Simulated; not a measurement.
# Band gap of As2O3 (layers cut from the bulk crystal) from density functionals to GW

What gap does each level of theory give for As2O3 (layers cut from the bulk crystal), and in what time?

Main program and level: unnamed code; density functionals, hybrids and G0W0, plane waves, PAW.

## 1. The structure

The cell holds 10 atoms: 4 As and 6 O. Cell: a = 8.198 Å, b = 4.633 Å, c = 27.500 Å, α = 90.0°, β = 90.0°, γ = 90.0°. It derives from As2O3. Vacuum lies along c.

The structure was relaxed with PBE-D3(BJ). The runs that relaxed it are not among those shown. The Coulomb interaction is cut off across the vacuum.

The logs state that the PAW files were generated under PBE.

## 2. PBE on the 2×4×1 mesh

Levels along a band path and on the mesh show where this functional puts the band edges.

This step: DFT, PBE, plane waves, PAW; PAW set soft_1.

File input.yaml:

```yaml
crystal:
  lattice:
    - [8.1980609223, 0.0, 0.0]
    - [0.0, 4.6331609726, 0.0]
    - [0.0, 0.0, 27.5]
  atoms:
    - { symbol: As, position: [0.9488585396, 0.2116718492, 0.4605879414] }
    - { symbol: O, position: [0.1648331366, 0.1516713981, 0.4609818847] }
    - { symbol: O, position: [0.876744529, 0.8542996462, 0.4772318831] }
    - { symbol: As, position: [0.5269211592, 0.6654450571, 0.4830646558] }
    - { symbol: O, position: [0.4713715781, 0.0441320493, 0.4865871534] }
    - { symbol: O, position: [0.3421022779, 0.5441320493, 0.5134128466] }
    - { symbol: As, position: [0.2865526968, 0.1654450571, 0.5169353442] }
    - { symbol: O, position: [0.936729327, 0.3542996462, 0.5227681169] }
    - { symbol: O, position: [0.6486407194, 0.6516713981, 0.5390181153] }
    - { symbol: As, position: [0.8646153164, 0.7116718492, 0.5394120586] }
  periodic: [true, true, false]
kpoints:
  mp_grid: { grid: [2, 4, 1] }
  band_path:
    path: [[0, 0, 0], [0.5, 0, 0], [0.5, 0.5, 0], [0, 0.5, 0], [0, 0, 0]]
    npoints: 10
hamiltonian:
  xc: pbe
  pseudopotentials: { kind: paw, paw: { folder: soft_1 } }
scf:
  occupations: { method: fermi_dirac, width: 0.02 }
  n_extra_bands: 7
output:
  eigenvalues: true
  write_density: true
  write_potential: true
  elf: true
  volumetric_format: npy
```

Run with:

```bash
> dft run input.yaml --threads 8 --pin off --max-ram 17510MiB --backend cpu --events-out ev --progress --plain --runs-dir out
```

Numbers of over 12 decimals in the logs are rounded to 6 here.

What it wrote:

```text
scf.n_extra_bands = 7 over 48 filled bands (N_el = 96.0): the run solves 55 bands
Engine: dft, aarch64-unknown-linux-gnu
Pseudopotentials: kind: paw
Pseudopotential: As, paw, valence charge 15, recommended cutoff 420 eV (normal), soft_1/As.paw
Pseudopotential: O, paw, valence charge 6, recommended cutoff 420 eV (normal), soft_1/O.paw
Functional definition: PBE
  parameter kappa = 0.804
  parameter beta = 0.066725
  exchange = pbe_x(kappa = kappa, mu = beta*pi^2/3)
  correlation = pbe_c(beta = beta)
Crystal: 10 atoms, lattice volume = 1044.531 Å³
Basis set: ecut = 420 eV, 20439 PW (Γ)
Bands: 55, of which v1, the nominal top of the filled ones, is band 48 counted from 1 (47 counted from 0)
Symmetry: 2 space group operations
Space group: P21 (ITA 4), of the structure as read, at distance tolerance 1.0e-4 Å
k-points: 6 of 8 (time reversal used)
Non-local potential: As, projectors of the file, l = 0: 2, l = 1: 2, l = 2: 3, l = 3: 1
Non-local potential: O, projectors of the file, l = 0: 2, l = 1: 2, l = 2: 1
PAW form: soft (Blöchl's): semilocal exchange-correlation on the pseudo side does not see the compensation charge
PAW one-centre angular grid: As, 590 points (default); XC on 64 Gauss nodes
PAW one-centre angular grid: O, 110 points (default); XC on 64 Gauss nodes
Initial density: superposition of atomic densities (neutral atoms: chi_scale 0, normalization atom)
Initial wavefunctions: pseudopotential atomic-orbital guess
Functional: x = pbe(κ = 0.804, μ = 0.219515), c = pbe(β = 0.066725)
SCF iter   1: F=—  HF=-22835.693849 eV  |F-HF|=—  |Δ(HF+E_count)|=         —  Δρ=5.79e-2  dr2=3.52e1  ethr=3.10e-3  ⟨swp⟩=9.3  Hψ=1368  notcnv=0
preconditioner: auto → Resta (q_TF=auto, 1.833 Å⁻¹)  ε∞=1.5  [insulator: Δε(μ)=5.175 eV  Ē_g=10.329 eV  σ=0.020 eV  W_gap=1.00  n_scr=122 (ndim 8)  ℏωp=7.6 eV  f_vac=0.803  D(μ)=0.00/eV (n_scr^D=0)  ε∞_Penn≈1.5  vacuum switching on, ρ_ref=7.7e-3 e/Å³]
SCF iter   2: F=—  HF=-22828.518536 eV  |F-HF|=—  |Δ(HF+E_count)|=    7.18e0  Δρ=3.79e-2  dr2=9.20e0  ethr=3.10e-3  ⟨swp⟩=4.2  Hψ=770  notcnv=0  defer=8
SCF iter   3: F=—  HF=-22826.371230 eV  |F-HF|=—  |Δ(HF+E_count)|=    2.15e0  Δρ=9.14e-3  dr2=4.97e-1  ethr=3.10e-3  ⟨swp⟩=3.8  Hψ=647  notcnv=0  defer=8
SCF iter   4: F=—  HF=-22826.336189 eV  |F-HF|=—  |Δ(HF+E_count)|=   3.50e-2  Δρ=4.21e-3  dr2=1.84e-1  ethr=5.18e-4  ⟨swp⟩=4.0  Hψ=636  notcnv=0  defer=8
SCF iter   5: F=—  HF=-22826.302119 eV  |F-HF|=—  |Δ(HF+E_count)|=   3.41e-2  Δρ=1.49e-3  dr2=2.15e-2  ethr=1.92e-4  ⟨swp⟩=3.0  Hψ=560  notcnv=0  defer=8
SCF iter   6: F=—  HF=-22826.297655 eV  |F-HF|=—  |Δ(HF+E_count)|=   4.46e-3  Δρ=3.44e-4  dr2=6.99e-4  ethr=2.24e-5  ⟨swp⟩=2.7  Hψ=525  notcnv=0  defer=8
SCF iter   7: F=—  HF=-22826.298001 eV  |F-HF|=—  |Δ(HF+E_count)|=   3.46e-4  Δρ=2.91e-4  dr2=7.78e-4  ethr=7.28e-7  ⟨swp⟩=3.0  Hψ=641  notcnv=0  defer=8
SCF iter   8: F=—  HF=-22826.297873 eV  |F-HF|=—  |Δ(HF+E_count)|=   1.28e-4  Δρ=5.25e-5  dr2=2.88e-5  ethr=7.28e-7  ⟨swp⟩=2.0  Hψ=461  notcnv=0  defer=8
SCF iter   9: F=—  HF=-22826.297984 eV  |F-HF|=—  |Δ(HF+E_count)|=   1.11e-4  Δρ=1.52e-5  dr2=1.81e-6  ethr=3.00e-8  ⟨swp⟩=2.7  Hψ=532  notcnv=0  defer=8
SCF iter  10: F=-22826.297984 eV  HF=-22826.297984 eV  |F-HF|=2.59e-8  |Δ(HF+E_count)|=   3.74e-7  Δρ=2.41e-6  dr2=5.23e-8  ethr=1.04e-10  ⟨swp⟩=15.0  Hψ=1683  notcnv=0
SCF 1 converged in 10 iterations: F = -22826.297984 eV  dr2 = 5.23e-8
[...]
NSCF: frozen V_eff on 41 k-points
WARN: The output density's exchange-correlation potential varies sharply where the density is thin. Do not read a vacuum level from v_tot or v_xc, or from such a field of the output density. On a cell that repeats whose density bears no net charge and no dipole along the vacuum's axis use v_es (v_loc + v_h of the components); under efield.dipole_correction with no amplitude use v_es + v_field, which holds any externa [...]
SCF converged after 10 iterations
Free energy (F): -22826.297984 eV
Harris-Foulkes:  -22826.297984 eV  (|F-HF|=2.59e-8)
Internal energy: -22826.297984 eV  (E = F + TS)
E sigma→0 (E₀):  -22826.297984 eV
Fermi energy:    -4.205467 eV
--- Per-component energies (eV) ---
  E_band       = -2406.719345
  E_kinetic    = 1391.647254
  E_local      = -140120.350445  (includes V_loc(G=0)·N_el)
  E_nonlocal   = -1250.023846
  E_hartree    = 69561.319580
  E_xc         = -705.292028
  E_vxc        = -834.951715  (∫ρ·V_xc dr)
  E_paw        = -9033.891799  (= ΣΔE_a)
  E_vpaw       = -715.718127  (= ΣTr[D̂ρ^β])
  E_aug_tail   = 0.004536  (compensation charges beyond the density's cutoff)
  E_ewald      = 57330.288763
  E_smearing   = -0.000000  (= −TS)
  E_closure    = -0.000000  (closes the sum)
  Σ components = -22826.297984   (vs F -22826.297984, Δ=0.00e0)
--- Band table (eV; the first three rows and the last of 6) ---
  k-point 0: bands = [... 44 lower, -7.4166, -7.0291, -6.8967, -6.1892, -2.1111, -1.8089 (-1.8089°), -1.6236 (-1.6236°), -1.1084 (-1.1084°), ... 3 higher]
  k-point 1: bands = [... 44 lower, -7.3643, -7.2366, -6.9513, -6.4594, -1.8741, -1.8707, -1.5879, -1.2889 (-1.2889°), ... 3 higher]
  k-point 2: bands = [... 44 lower, -7.4927, -7.4927, -6.7849, -6.7849, -1.7918, -1.7918, -1.5530, -1.5530, ... 3 higher]
  k-point 5: bands = [... 44 lower, -7.3173, -7.3173, -6.7871, -6.7871, -1.9957, -1.9957, -1.6361, -1.6361, ... 3 higher]
  ° read free of the cell's end (the report's vacuum.weakly_bound_levels)
```

The job ended after 25 s (8 threads of Arm Neoverse V1, shared host; peak memory 3.4 GiB).

In the SCF lines HF is the Harris–Foulkes energy and dr2 the Hartree energy of the density residual, in eV; the loop may stop once dr2 is under the threshold and the program's other checks hold. Hψ counts applications of the Hamiltonian.

Numbers from this step:

```
filled bands                    : 48
gap                             : 3.971 eV
valence top at                  : Γ
conduction bottom at            : X
least direct gap                : 4.027 eV
cell height                     : 27.5 Å
thickness between outer atoms   : 2.168 Å
ionisation potential (top face) : 6.189 eV
electron affinity (top face)    : 2.218 eV
```

Over mesh and path the gap is 3.971 eV, from k = Γ to k = (0.500, 0.000, 0.000). The least direct gap found is 4.027 eV, at k = (0.500, 0.000, 0.000). The program's warnings for this run: xc potential rough in thin density.

## 3. PBE+SOC on the 2×4×1 mesh

This run has two-component orbitals with spin-orbit coupling.

This step: DFT, PBE with spin-orbit coupling, plane waves, PAW; PAW set soft_1.

input.yaml, as its differences from that of step 2:

```diff
@@ -20,10 +20,13 @@
   band_path:
-    path: [[0, 0, 0], [0.5, 0, 0], [0.5, 0.5, 0], [0, 0.5, 0], [0, 0, 0]]
-    npoints: 10
+    path: [[0.0, 0.0, 0.0], [0.5, 0.0, 0.0], [0.5, 0.5, 0.0], [0.0, 0.5, 0.0]]
+    npoints: 1
 hamiltonian:
   xc: pbe
-  pseudopotentials: { kind: paw, paw: { folder: soft_1 } }
+  pseudopotentials: { kind: paw_fr, paw: { folder: soft_1 } }
 scf:
-  occupations: { method: fermi_dirac, width: 0.02 }
-  n_extra_bands: 7
+  occupations: { method: fixed }
+  n_extra_bands: 14
+magnetization:
+  noncollinear: true
+  spin_orbit: true
 output:
```

What it wrote:

```text
[...]
non-collinear run that drives no moment, with spin-orbit: no starting moment large enough to seed its density (crystal.atoms[].spin), no starting occupations that ask for one, no magnetisation constraint and no magnetic field, so the semilocal B_xc is pinned to zero
Crystal: 10 atoms, lattice volume = 1044.531 Å³
Basis set: ecut = 420 eV, 20439 PW (Γ)
Bands: 110, of which v1, the nominal top of the filled ones, is band 96 counted from 1 (95 counted from 0)
Symmetry: 2 space group operations + 2 with time reversal
[...]
k-points: 6 of 8 (time reversal used)
Projection manifold: j_resolved (fully-relativistic pseudo-atomic orbitals)
[...]
site 6: m = (+0.0000, +0.0000, +0.0000) μB, |m| = 0.0000 μB  (R = 0.75 Å)
  site 7: m = (+0.0000, +0.0000, +0.0000) μB, |m| = 0.0000 μB  (R = 0.75 Å)
  site 8: m = (+0.0000, +0.0000, +0.0000) μB, |m| = 0.0000 μB  (R = 0.74 Å)
  site 9: m = (+0.0000, +0.0000, +0.0000) μB, |m| = 0.0000 μB  (R = 0.74 Å)
Free energy (F): -22826.796421 eV
[...]
Internal energy: -22826.796421 eV  (E = F + TS)
E sigma→0 (E₀):  -22826.796421 eV
Fermi energy:    -6.189904 eV
[...]
--- Band table (eV; the first three rows and the last of 6) ---
  k-point 0: bands = [... 92 lower, -6.8971, -6.8971, -6.1899, -6.1899, -2.1236, -2.1236, -1.8142 (-1.8142°), -1.8142 (-1.8142°), ... 10 higher]
  k-point 1: bands = [... 92 lower, -6.9541, -6.9505, -6.4616, -6.4584, -1.9085, -1.8985, -1.8743, -1.8505, ... 10 higher]
  k-point 2: bands = [... 92 lower, -6.7860, -6.7860, -6.7855, -6.7855, -1.8038, -1.8038, -1.7984, -1.7984, ... 10 higher]
  k-point 5: bands = [... 92 lower, -6.7963, -6.7963, -6.7795, -6.7795, -2.0166, -2.0166, -1.9910, -1.9910, ... 10 higher]
  ° read free of the cell's end (the report's vacuum.weakly_bound_levels)
[key lines of the parts left out:]
SCF converged after 11 iterations
Magnetization: |M| = 0.0000 μB,  M = (+0.0000, +0.0000, +0.0000) μB
```

Wall time 95 s (8 threads); peak memory 8.9 GiB.

This step gave:

* gap: 3.937 eV
* valence top at: Γ
* conduction bottom at: X
* least direct gap: 3.994 eV
* cell height: 27.5 Å
* thickness between outer atoms: 2.168 Å
* ionisation potential (top face): 6.190 eV
* electron affinity (top face): 2.253 eV

Over mesh and listed points the gap is 3.937 eV, from k = Γ to k = (0.500, 0.000, 0.000). The least direct gap found is 3.994 eV, at k = (0.500, 0.000, 0.000). PBE+SOC against PBE: 3.937 − 3.971 = −0.034 eV, with the same mesh, set of files (read in its fully relativistic form for the spin-orbit run) and cutoff, and both edges at the same k points. The spin-orbit run sees mesh and listed points alone, so its gap is an upper bound: the coupling can move an edge off these points, the more so as this crystal has no centre of inversion, and the change over the zone, its sign included where it is small, is not known. The program's warnings for this run: xc potential rough in thin density.

## 4. HSE06 on the 2×4×1 mesh

HSE06 mixes in a quarter of exact exchange at short range.

This step: DFT, HSE06, plane waves, PAW; PAW set soft_1.

input.yaml, as its differences from that of step 3:

```diff
@@ -23,10 +23,7 @@
 hamiltonian:
-  xc: pbe
-  pseudopotentials: { kind: paw_fr, paw: { folder: soft_1 } }
+  xc: hse06
+  pseudopotentials: { kind: paw, paw: { folder: soft_1 } }
 scf:
   occupations: { method: fixed }
-  n_extra_bands: 14
-magnetization:
-  noncollinear: true
-  spin_orbit: true
+  n_extra_bands: 7
 output:
```

What it wrote:

```text
[...]
davidson cushion auto → on  (no smearing: the cushion is to keep the highest requested band from converging to the state above it; pin scf.eigensolver.cushion to override)
Crystal: 10 atoms, lattice volume = 1044.531 Å³
Basis set: ecut = 420 eV, 20439 PW (Γ)
Bands: 55, of which v1, the nominal top of the filled ones, is band 48 counted from 1 (47 counted from 0)
[... 1 set-up line as in the run before ...]
[...]
k-points: 6 of 8 (time reversal used)
[...]
k-point 0: bands = [... 44 lower, -8.5875, -8.0493, -7.7187, -6.9781, -1.6692, -1.3225, -1.0839, -0.6639, ... 3 higher]
  k-point 1: bands = [... 44 lower, -8.5131, -8.1246, -7.8660, -7.2716, -1.4326, -1.3775, -1.0749, -0.7860, ... 3 higher]
  k-point 2: bands = [... 44 lower, -8.5750, -8.5750, -7.6528, -7.6528, -1.3165, -1.3165, -1.0936, -1.0936, ... 3 higher]
  k-point 5: bands = [... 44 lower, -8.4446, -8.4446, -7.6617, -7.6617, -1.5374, -1.5374, -1.1631, -1.1631, ... 3 higher]
  the weakly bound empty levels are not read free of the cell's end (exact_exchange)
[key lines of the parts left out:]
Free energy (F): -22828.994413 eV
Fermi energy:    -6.978062 eV
```

The job ended after 8.8 min (8 threads; peak memory 12 GiB; 68 min of CPU time).

This step gave:

```yaml
gap: 5.217 eV
valence_top_at: Γ
conduction_bottom_at: X
least_direct_gap: 5.278 eV
ionisation_potential_top_face: 6.978 eV
electron_affinity_top_face: 1.761 eV
exact_exchange_fraction: 0.25
```

Over mesh and listed points the gap is 5.217 eV, from k = Γ to k = (0.500, 0.000, 0.000). The least direct gap found is 5.278 eV, at k = (0.500, 0.000, 0.000). HSE06 against PBE: 5.217 − 3.971 = +1.246 eV, with the same mesh, files and cutoff, and both edges at the same k points. The program's warnings for this run: xc potential rough in thin density.

## 5. G0W0@PBE, 2×4×1 mesh, 838 empty bands, screening to 50 eV, PAW set soft_1 files

G0W0 replaces the xc potential by a self-energy built once from the orbitals of the start. Levels are corrected in the window of bands that the input names, at points of the mesh.

This step: G0W0 on PBE, plane waves, PAW; PAW set soft_1.

input.yaml, as its differences from that of step 4:

```diff
@@ -19,7 +19,4 @@
   mp_grid: { grid: [2, 4, 1] }
-  band_path:
-    path: [[0.0, 0.0, 0.0], [0.5, 0.0, 0.0], [0.5, 0.5, 0.0], [0.0, 0.5, 0.0]]
-    npoints: 1
 hamiltonian:
-  xc: hse06
+  xc: pbe
   pseudopotentials: { kind: paw, paw: { folder: soft_1 } }
@@ -27,8 +24,8 @@
   occupations: { method: fixed }
-  n_extra_bands: 7
-output:
-  eigenvalues: true
-  write_density: true
-  write_potential: true
-  elf: true
-  volumetric_format: npy
+  convergence: { dr2_threshold: 1.0e-10 }
+gw:
+  n_empty_bands: 838
+  ecut_chi: 50.0
+  qp_bands: [v3, c3]
+  qp_kpoints: band_edges
+  screening: { model: contour_deformation }
```

What it wrote:

```text
[...]
Crystal: 10 atoms, lattice volume = 1044.531 Å³
Basis set: ecut = 420 eV, 20439 PW (Γ)
Bands: 58, of which v1, the nominal top of the filled ones, is band 48 counted from 1 (47 counted from 0)
[... 1 set-up line as in the run before ...]
[...]
k-points: 6 of 8 (time reversal used)
[...]
1    47     -6.9515   -23.1797     3.2799   -18.8079  0.7759    -8.0636    -8.0433  root
[...]
5    48     -6.7872   -22.8187     3.0999   -18.6278  0.7790    -7.8978    -7.8781  root
     5    49     -1.9958    -9.1613    -2.8609   -13.5896  0.8236    -0.3940    -0.4283  root
     5    50     -1.9958    -9.1613    -2.8609   -13.5896  0.8236    -0.3940    -0.4283  root
     5    51     -1.6362    -9.4644    -2.7940   -13.9080  0.8192     0.0555     0.0135  root
[key lines of the parts left out:]
SCF converged after 13 iterations
Free energy (F): -22826.297984 eV
Fermi energy:    -6.189344 eV
```

Elapsed: 13 min, on 8 threads; peak memory 11 GiB.

Numbers from this step:

| Item | Value |
| --- | --- |
| bands summed | 886 |
| plane waves in the screening matrix | 867 |
| G0W0 gap over the corrected points | 6.590 eV |
| k of the valence top | 0, 0, 0 |
| k of the conduction bottom | -0.5, 0, 0 |
| starting gap on the mesh | 3.971 eV |
| Z at the valence top | 0.7870 |
| Z at the conduction bottom | 0.8266 |
| least direct G0W0 gap over the corrected points | 6.645 eV |

Over all 6 irreducible mesh points the G0W0 gap is 6.590 eV, from k = Γ to k = (-0.500, 0.000, 0.000). The PBE gap of this run on the mesh is 3.971 eV. Other states bound it: the two that bound the G0W0 gap lie 3.998 eV apart in PBE, so state for state the correction is 6.590 − 3.998 = +2.592 eV, while gap against gap it is 6.590 − 3.971 = +2.619 eV.

## 6. The ladder

Each gap is the least one over the points named; times are wall times on shared hosts, not benchmarks. A G0W0 time includes the run's own self-consistent start. Runs with listed points see these and the mesh alone, so an edge that moves elsewhere is missed. Rows marked * are further runs, not shown as steps, whose inputs differ from the G0W0 step on the same start in the columns given; solver thresholds can differ too. Symmetry makes (0.500, 0.000, 0.000) and (-0.500, 0.000, 0.000) one point.

```csv
level,mesh,"files, cutoff","bands summed, screening",points,gap (eV),valence top,conduction bottom,least direct gap (eV),time
PBE,2×4×1,"soft_1 PAW, 420 eV",-,mesh and path,3.971,Γ,"(0.500, 0.000, 0.000)",4.027,25 s
PBE+SOC,2×4×1,"soft_1 PAW, 420 eV",-,mesh and listed points,3.937,Γ,"(0.500, 0.000, 0.000)",3.994,95 s
HSE06,2×4×1,"soft_1 PAW, 420 eV",-,mesh and listed points,5.217,Γ,"(0.500, 0.000, 0.000)",5.278,8.8 min
G0W0@PBE*,2×4×1,"soft_1 PAW, 420 eV","399, 28 eV",all 6 irreducible mesh points,6.796,Γ,"(-0.500, 0.000, 0.000)",6.842,2.4 min
G0W0@PBE,2×4×1,"soft_1 PAW, 420 eV","886, 50 eV",all 6 irreducible mesh points,6.590,Γ,"(-0.500, 0.000, 0.000)",6.645,13 min
```

## 7. What came out

| Quantity | Value |
| --- | --- |
| PBE, over mesh and path | 3.971 eV |
| PBE+SOC, over mesh and listed points | 3.937 eV |
| HSE06, over mesh and listed points | 5.217 eV |
| G0W0@PBE (886 bands, 2×4×1), over all 6 irreducible mesh points | 6.590 eV |
| known limits | finite bands, screening cutoff and k mesh; no spin-orbit coupling in G0W0; screening cutoff under 40 eV in some runs |

In words: The rows run from 3.937 eV (PBE+SOC) to 6.796 eV (G0W0@PBE (399 bands, 2×4×1)). They differ in bands and screening cutoff of G0W0 and the points over which the gap was sought as well as in level, so only pairs that share these are like for like. PBE+SOC against PBE: 3.937 − 3.971 = −0.034 eV, with the same mesh, set of files (read in its fully relativistic form for the spin-orbit run) and cutoff, and both edges at the same k points. The spin-orbit run sees mesh and listed points alone, so its gap is an upper bound: the coupling can move an edge off these points, the more so as this crystal has no centre of inversion, and the change over the zone, its sign included where it is small, is not known. HSE06 against PBE: 5.217 − 3.971 = +1.246 eV, with the same mesh, files and cutoff, and both edges at the same k points. G0W0@PBE (886 bands, 2×4×1) moves the gap of its own start on the mesh by 6.590 − 3.971 = +2.619 eV, with other states at the edges (they lie 3.998 eV apart at the start). Both edges that PBE shows over mesh and path lie at k points where levels were corrected. Levels at other points were not corrected, so a lower G0W0 gap elsewhere in the zone is not ruled out. What spin-orbit coupling does to the G0W0 levels was not computed, so no sum with the G0W0 gap is formed. For G0W0@PBE: from 399 bands and 28 eV to 886 bands and 50 eV the gap moves by 6.590 − 6.796 = −0.206 eV; bands and screening cutoff rise together, so their parts are not told apart. Two runs can't test a law of convergence, so the limit is not known. The G0W0 runs are scalar-relativistic. No pair of G0W0 runs that differ in the mesh alone is shown (2×4×1 is a supercell whose nearest images lie 16 Å apart), so the error from the mesh is not known here. G0W0 is shown with one set of atomic data (soft_1 PAW), so the error from the files is not known here. A screening cutoff under 40 eV is crude: G0W0@PBE with 399 bands at 28 eV.

[Paths, hosts, dates, memory and timing lines, banners, echoed tables and standing remarks are left out of the program output.]

[Logs are printed without paths, hosts, clocks, repeated set-up lines and the standing remarks that a program may print on its own settings, such as how far it seeks lower states.]

[Runs of the session that timed out or met a known fault of the program may be left out.]

[Cells called generated may have been cut or substituted from an entry of the Crystallography Open Database or the Materials Project.]

[Hosts, paths, dates, database ids (printed as entryN), source tags and the programs' standing remarks are cut or masked in the printed files.]
